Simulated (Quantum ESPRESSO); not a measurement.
# Band extrema and thermoelectric coefficients of AlP, part 2 of 6

Wanted: the gap, valleys, effective masses and constant-relaxation-time transport of AlP.

Quantum ESPRESSO 7.5; DFT LDA, scalar-relativistic, plane waves, PseudoDojo norm-conserving pseudopotentials.

So far, gap on the ground-state mesh (eV): step 2 (a first look on a coarse mesh) 1.81.

## (3) Relaxation

Band edges move by tens of meV for each per cent of volume, so cell and ions are relaxed before anything is read from the bands.

File relax.in:

```
&control
   calculation = 'vc-relax'
   prefix = 'x'
   outdir = './tmp'
   pseudo_dir = './pseudo'
   tprnfor = .true.
   tstress = .true.
   forc_conv_thr = 2.0d-05
   etot_conv_thr = 1.0d-07
   nstep = 40
/
&system
   ibrav = 0
   nat = 4
   ntyp = 2
   ecutwfc = 48.0
   occupations = 'fixed'
   nbnd = 10
/
&electrons
   conv_thr = 1.0d-11
   mixing_beta = 0.7
   electron_maxstep = 100
/
&ions
/
&cell
   press_conv_thr = 0.1
/
ATOMIC_SPECIES
 Al     26.9815  Al.upf
 P      30.9738  P.upf
CELL_PARAMETERS angstrom
     3.863482691    0.000000000    0.000000000
    -1.931741345    3.345874157    0.000000000
     0.000000000    0.000000000    6.341443000
ATOMIC_POSITIONS crystal
 Al     0.333333333   0.666666667   0.000069000
 Al     0.666666667   0.333333333   0.500069000
 P      0.333333333   0.666666667   0.374931000
 P      0.666666667   0.333333333   0.874931000
K_POINTS automatic
 9 9 4 0 0 0
```

Started as:

```console
OMP_NUM_THREADS=1 mpirun -n 4 pw.x -nk 4 -in relax.in > relax.out
```

What it wrote:

```text
[banner, memory and clock lines left out]
Program PWSCF v.7.5

     Message from routine setup:
     using ibrav=0 with symmetry is DISCOURAGED, use correct ibrav instead

     G-vector sticks info

     bravais-lattice index     =            0
     lattice parameter (alat)  =       7.3009  a.u.
     unit-cell volume          =     553.1887 (a.u.)^3
     number of atoms/cell      =            4
     number of atomic types    =            2
     number of electrons       =        16.00
     number of Kohn-Sham states=           10
     kinetic-energy cutoff     =      48.0000  Ry
     charge density cutoff     =     192.0000  Ry
     scf convergence threshold =      1.0E-11
     mixing beta               =       0.7000
     number of iterations used =            8  plain     mixing
     energy convergence thresh.=      1.0E-07
     force convergence thresh. =      2.0E-05
     press convergence thresh. =      1.0E-01
     Exchange-correlation= SLA  PW   NOGX NOGC
                           (   1   4   0   0   0   0   0)
     nstep                     =           40

     celldm(1)=   7.300924  celldm(2)=   0.000000  celldm(3)=   0.000000
     celldm(4)=   0.000000  celldm(5)=   0.000000  celldm(6)=   0.000000

     crystal axes: (cart. coord. in units of alat)
               a(1) = (   1.000000   0.000000   0.000000 )
               a(2) = (  -0.500000   0.866025   0.000000 )
               a(3) = (   0.000000   0.000000   1.641380 )

     reciprocal axes: (cart. coord. in units 2 pi/alat)
               b(1) = (  1.000000  0.577350 -0.000000 )
               b(2) = (  0.000000  1.154701  0.000000 )
               b(3) = (  0.000000 -0.000000  0.609243 )

     PseudoPot. # 1 for Al read from file:
     ./pseudo/Al.upf
     Pseudo is Norm-conserving + core correction, Zval =  3.0
     Using radial grid of 1854 points,  6 beta functions with:
                l(1) =   0
                l(2) =   0
                l(3) =   1
                l(4) =   1
                l(5) =   2
                l(6) =   2

     PseudoPot. # 2 for P  read from file:
     ./pseudo/P.upf
     Pseudo is Norm-conserving + core correction, Zval =  5.0
     Using radial grid of 1298 points,  6 beta functions with:
                l(1) =   0
                l(2) =   0
                l(3) =   1
                l(4) =   1
                l(5) =   2
                l(6) =   2

     atomic species   valence    mass     pseudopotential
     Al                3.00    26.98150     Al( 1.00)
     P                 5.00    30.97380     P ( 1.00)

     12 Sym. Ops. (no inversion) found ( 6 have fractional translation)

   Cartesian axes

     site n.     atom                  positions (alat units)
         1        Al     tau(   1) = (  -0.0000000   0.5773503   0.0001133  )
         2        Al     tau(   2) = (   0.5000000   0.2886751   0.8208032  )
         3        P      tau(   3) = (  -0.0000000   0.5773503   0.6154042  )
         4        P      tau(   4) = (   0.5000000   0.2886751   1.4360942  )

     number of k points=    36
                       cart. coord. in units 2pi/alat
        k(    1) = (   0.0000000   0.0000000   0.0000000), wk =   0.0061728
        k(    2) = (   0.0000000   0.0000000   0.1523109), wk =   0.0123457
        k(    3) = (   0.0000000   0.0000000  -0.3046217), wk =   0.0061728
        k(    4) = (   0.0000000   0.1283001   0.0000000), wk =   0.0370370
        k(    5) = (   0.0000000   0.1283001   0.1523109), wk =   0.0740741
        k(    6) = (   0.0000000   0.1283001  -0.3046217), wk =   0.0370370
        k(    7) = (   0.0000000   0.2566001   0.0000000), wk =   0.0370370
        k(    8) = (   0.0000000   0.2566001   0.1523109), wk =   0.0740741
        k(    9) = (   0.0000000   0.2566001  -0.3046217), wk =   0.0370370
        k(   10) = (   0.0000000   0.3849002   0.0000000), wk =   0.0370370
        k(   11) = (   0.0000000   0.3849002   0.1523109), wk =   0.0740741
        k(   12) = (   0.0000000   0.3849002  -0.3046217), wk =   0.0370370
        k(   13) = (   0.0000000   0.5132002   0.0000000), wk =   0.0370370
        k(   14) = (   0.0000000   0.5132002   0.1523109), wk =   0.0740741
        k(   15) = (   0.0000000   0.5132002  -0.3046217), wk =   0.0370370
        k(   16) = (   0.1111111   0.1924501   0.0000000), wk =   0.0370370
[...]
Dense  grid:    24767 G-vectors     FFT dimensions: (  36,  36,  54)

     Initial potential from superposition of free atoms

     starting charge      15.9954, renormalised to      16.0000
     Starting wfcs are   16 randomized atomic wfcs

     per-process dynamical memory:    23.6 Mb

     Self-consistent Calculation

     iteration #  1     ecut=    48.00 Ry     beta= 0.70
     Davidson diagonalization with overlap
     ethr =  1.00E-02,  avg # of iterations =  3.9

     total energy              =     -37.39802939 Ry
     estimated scf accuracy    <       0.18217748 Ry

     iteration #  2     ecut=    48.00 Ry     beta= 0.70
     Davidson diagonalization with overlap
     ethr =  1.14E-03,  avg # of iterations =  2.0

     total energy              =     -37.44362476 Ry
     estimated scf accuracy    <       0.02317699 Ry

     iteration #  3     ecut=    48.00 Ry     beta= 0.70
     Davidson diagonalization with overlap
     ethr =  1.45E-04,  avg # of iterations =  5.0

     total energy              =     -37.44650907 Ry
     estimated scf accuracy    <       0.00115861 Ry

     iteration #  4     ecut=    48.00 Ry     beta= 0.70
     Davidson diagonalization with overlap
     ethr =  7.24E-06,  avg # of iterations =  8.1

     total energy              =     -37.44689141 Ry
     estimated scf accuracy    <       0.00036906 Ry

     iteration #  5     ecut=    48.00 Ry     beta= 0.70
     Davidson diagonalization with overlap
     ethr =  2.31E-06,  avg # of iterations =  2.8

     total energy              =     -37.44694674 Ry
     estimated scf accuracy    <       0.00000502 Ry

     iteration #  6     ecut=    48.00 Ry     beta= 0.70
     Davidson diagonalization with overlap
     ethr =  3.14E-08,  avg # of iterations =  5.3

     total energy              =     -37.44695604 Ry
     estimated scf accuracy    <       0.00001028 Ry

     iteration #  7     ecut=    48.00 Ry     beta= 0.70
     Davidson diagonalization with overlap
     ethr =  3.14E-08,  avg # of iterations =  1.0

     total energy              =     -37.44695348 Ry
     estimated scf accuracy    <       0.00000474 Ry

     iteration #  8     ecut=    48.00 Ry     beta= 0.70
     Davidson diagonalization with overlap
     ethr =  2.96E-08,  avg # of iterations =  2.0

[...]
4        P      tau(   4) = (   0.4956254   0.2861495   1.4243040  )

     number of k points=    36
                       cart. coord. in units 2pi/alat
[...]
k(   29) = (   0.2241837   0.3882975   0.1535609), wk =   0.0740741
        k(   30) = (   0.2241837   0.3882975  -0.3071218), wk =   0.0370370
        k(   31) = (   0.2241837   0.5177300  -0.0000000), wk =   0.0740741
        k(   32) = (   0.2241837   0.5177300   0.1535609), wk =   0.1481481
        k(   33) = (   0.2241837   0.5177300  -0.3071218), wk =   0.0740741
        k(   34) = (   0.3362755   0.5824462  -0.0000000), wk =   0.0123457
        k(   35) = (   0.3362755   0.5824462   0.1535609), wk =   0.0246914
        k(   36) = (   0.3362755   0.5824462  -0.3071218), wk =   0.0123457

     Dense  grid:    24185 G-vectors     FFT dimensions: (  32,  32,  54)

     Initial potential from superposition of free atoms

     starting charge      15.9954, renormalised to      16.0000
     Starting wfcs are   16 randomized atomic wfcs

     per-process dynamical memory:    24.4 Mb

     Self-consistent Calculation

[...]
c_bands:  1 eigenvalues not converged
     c_bands:  1 eigenvalues not converged
     c_bands:  2 eigenvalues not converged
     c_bands:  1 eigenvalues not converged
     c_bands:  1 eigenvalues not converged
     c_bands:  1 eigenvalues not converged
[...]
total energy              =     -37.44801731 Ry
[...]
iteration #  7     ecut=    48.00 Ry     beta= 0.70
     Davidson diagonalization with overlap
     ethr =  3.47E-09,  avg # of iterations =  4.6

     total energy              =     -37.44801764 Ry
     estimated scf accuracy    <       0.00000090 Ry

     iteration #  8     ecut=    48.00 Ry     beta= 0.70
     Davidson diagonalization with overlap
     ethr =  3.47E-09,  avg # of iterations =  2.0

     total energy              =     -37.44801783 Ry
     estimated scf accuracy    <          5.6E-10 Ry

     iteration #  9     ecut=    48.00 Ry     beta= 0.70
     Davidson diagonalization with overlap
     ethr =  3.48E-12,  avg # of iterations =  8.3

     total energy              =     -37.44801783 Ry
     estimated scf accuracy    <       0.00000002 Ry

     iteration # 10     ecut=    48.00 Ry     beta= 0.70
     Davidson diagonalization with overlap
     ethr =  3.48E-12,  avg # of iterations =  4.1

     total energy              =     -37.44801783 Ry
     estimated scf accuracy    <          1.4E-10 Ry

     iteration # 11     ecut=    48.00 Ry     beta= 0.70
     Davidson diagonalization with overlap
     ethr =  8.94E-13,  avg # of iterations =  2.8

     total energy              =     -37.44801783 Ry
     estimated scf accuracy    <          8.9E-12 Ry

     iteration # 12     ecut=    48.00 Ry     beta= 0.70
     Davidson diagonalization with overlap
     ethr =  1.00E-13,  avg # of iterations =  3.2

     total energy              =     -37.44801783 Ry
     estimated scf accuracy    <          2.7E-12 Ry

     iteration # 13     ecut=    48.00 Ry     beta= 0.70
     Davidson diagonalization with overlap
     ethr =  1.00E-13,  avg # of iterations =  1.0

     total energy              =     -37.44801783 Ry
     estimated scf accuracy    <          2.2E-13 Ry

     iteration # 14     ecut=    48.00 Ry     beta= 0.70
     Davidson diagonalization with overlap
     ethr =  1.00E-13,  avg # of iterations =  1.0

     End of self-consistent calculation

[...]
k = 0.0000 0.0000 0.1536 (  2978 PWs)   bands (ev):

[...]
k =-0.0000-0.0000-0.3071 (  3002 PWs)   bands (ev):

[...]
k =-0.0000 0.1294-0.0000 (  3002 PWs)   bands (ev):

[...]
k =-0.0000 0.1294 0.1536 (  2995 PWs)   bands (ev):

[...]
k =-0.0000 0.1294-0.3071 (  3012 PWs)   bands (ev):

[...]
k =-0.0000 0.2589-0.0000 (  3016 PWs)   bands (ev):

[...]
k =-0.0000 0.2589 0.1536 (  3022 PWs)   bands (ev):

[...]
k =-0.0000 0.2589-0.3071 (  3022 PWs)   bands (ev):

[...]
k =-0.0000 0.3883-0.0000 (  3038 PWs)   bands (ev):

[...]
k =-0.0000 0.3883 0.1536 (  3025 PWs)   bands (ev):

[...]
k =-0.0000 0.3883-0.3071 (  3032 PWs)   bands (ev):

[...]
k =-0.0000 0.5177-0.0000 (  3042 PWs)   bands (ev):

[...]
k =-0.0000 0.5177 0.1536 (  3029 PWs)   bands (ev):

[...]
k =-0.0000 0.5177-0.3071 (  3026 PWs)   bands (ev):

[...]
k = 0.1121 0.1941 0.1536 (  3020 PWs)   bands (ev):

[...]
k = 0.1121 0.3236 0.1536 (  3027 PWs)   bands (ev):

[...]
k = 0.1121 0.4530 0.1536 (  3032 PWs)   bands (ev):

[...]
k = 0.1121 0.5824-0.0000 (  3034 PWs)   bands (ev):

[...]
k = 0.1121 0.5824 0.1536 (  3038 PWs)   bands (ev):

[...]
k = 0.1121 0.5824-0.3071 (  3022 PWs)   bands (ev):

[...]
k = 0.2242 0.3883-0.0000 (  3018 PWs)   bands (ev):

[...]
k = 0.2242 0.3883 0.1536 (  3036 PWs)   bands (ev):

    -5.1524  -4.3542  -0.0470   0.8192   2.0754   2.1417   3.0957   3.9849
     8.4475   8.5764

          k = 0.2242 0.3883-0.3071 (  3032 PWs)   bands (ev):

    -4.7842  -4.7842   0.2246   0.2246   2.4583   2.4583   3.5072   3.5072
     8.3782   8.3782

          k = 0.2242 0.5177-0.0000 (  3029 PWs)   bands (ev):

    -4.7712  -4.1710  -0.0034   0.6418   1.3560   1.9105   2.9576   2.9931
     7.4991   9.5548

          k = 0.2242 0.5177 0.1536 (  3027 PWs)   bands (ev):

    -4.6752  -4.2429  -0.2409   0.2402   1.4863   2.5632   2.6861   3.5667
     8.0411   8.9420

          k = 0.2242 0.5177-0.3071 (  3048 PWs)   bands (ev):

    -4.4479  -4.4479  -0.2408  -0.2408   1.9550   1.9550   3.7467   3.7467
     8.0791   8.0791

          k = 0.3363 0.5824-0.0000 (  3012 PWs)   bands (ev):

    -4.3805  -4.3805   0.3943   0.3943   0.8550   2.4212   2.4212   2.5876
     7.1570  11.2555

          k = 0.3363 0.5824 0.1536 (  3051 PWs)   bands (ev):

    -4.3525  -4.3525   0.0151   0.0151   1.0313   2.2031   3.1273   3.1273
     7.9379   9.2950

          k = 0.3363 0.5824-0.3071 (  3042 PWs)   bands (ev):

    -4.3234  -4.3234  -0.2604  -0.2604   1.5293   1.5293   3.8495   3.8495
     8.1365   8.1365

     highest occupied, lowest unoccupied level (ev):     5.1218    6.9514

!    total energy              =     -37.44801783 Ry
     estimated scf accuracy    <          2.7E-14 Ry

     The total energy is the sum of the following terms:
     one-electron contribution =       6.66759724 Ry
     hartree contribution      =       3.65882848 Ry
     xc contribution           =     -12.72288766 Ry
     ewald contribution        =     -35.05155589 Ry

     convergence has been achieved in  14 iterations

     Forces acting on atoms (cartesian axes, Ry/au):

     atom    1 type  1   force =     0.00000000   -0.00000000    0.00000831
     atom    2 type  1   force =     0.00000000    0.00000000    0.00000831
     atom    3 type  2   force =    -0.00000000   -0.00000000   -0.00000831
     atom    4 type  2   force =    -0.00000000   -0.00000000   -0.00000831

     Total force =     0.000017     Total SCF correction =     0.000000

     Computing stress (Cartesian axis) and pressure

          total   stress  (Ry/bohr**3)                   (kbar)     P=       -0.01
  -0.00000038   0.00000000   0.00000000           -0.06        0.00        0.00
   0.00000000  -0.00000038   0.00000000            0.00       -0.06        0.00
  -0.00000000  -0.00000000   0.00000045           -0.00       -0.00        0.07

     XML data file, charge density, pseudopotentials, collected wavefunctions
```

Run time: 40 s. Hardware: 4 MPI ranks of Arm Neoverse V1, shared host; peak memory 0.08 GiB; 2.7 min of CPU time.

The steps of the relaxation:

| step | energy less that of the first step (eV) | largest force (eV/Å) | volume (Å³) |
| --- | --- | --- | --- |
| 1 | 0.0000 | 0.0026 | 81.97 |
| 2 | -0.0098 | 0.0014 | 81.06 |
| 3 | -0.0145 | 0.0047 | 79.84 |
| 4 | -0.0145 | 0.0032 | 79.89 |
| 5 | -0.0145 | 0.0022 | 79.89 |
| 6 | -0.0145 | 0.0013 | 79.89 |
| 7 | -0.0145 | 0.0002 | 79.89 |
| 8 | -0.0145 | 0.0002 | 79.89 |

| conventional cell, symmetrised | before | after | change |
| --- | --- | --- | --- |
| a (Å) | 3.863 | 3.830 | -0.9 % |
| b (Å) | 3.863 | 3.830 | -0.9 % |
| c (Å) | 6.341 | 6.290 | -0.8 % |
| volume (Å³/atom) | 20.49 | 19.97 | -2.5 % |

Final coordinates:

```cif
data_structure
_symmetry_space_group_name_H-M 'P 1'
_symmetry_Int_Tables_number 1
_cell_length_a 3.8297
_cell_length_b 3.8297
_cell_length_c 6.2898
_cell_angle_alpha 90.000
_cell_angle_beta 90.000
_cell_angle_gamma 120.000
_cell_volume 79.89
loop_
_atom_site_label
_atom_site_type_symbol
_atom_site_fract_x
_atom_site_fract_y
_atom_site_fract_z
_atom_site_occupancy
Al1 Al 0.33333 0.66667 0.00013 1
Al2 Al 0.66667 0.33333 0.50013 1
P3 P 0.33333 0.66667 0.37487 1
P4 P 0.66667 0.33333 0.87487 1
```

Numbers from this step:

```yaml
free_energy: -509.5062 eV
energy_per_atom: -127.3766 eV
volume_per_atom: 19.97 Å³
pressure: -0.001667 GPa
gap_on_the_ground_state_mesh: 1.830 eV
```

The relaxation ends with a largest force of 2.1e-4 eV/Å.

[end of part 2 of 6]

[Launcher and loader lines and one remark on files are left out of these logs.]

[Logs are printed without paths, hosts, clocks, repeated set-up lines and the standing remarks that a program may print on its own settings, such as how far it seeks lower states.]

[Hosts, paths, dates, database ids (printed as entryN), source tags and the programs' standing remarks are cut or masked in the printed files.]
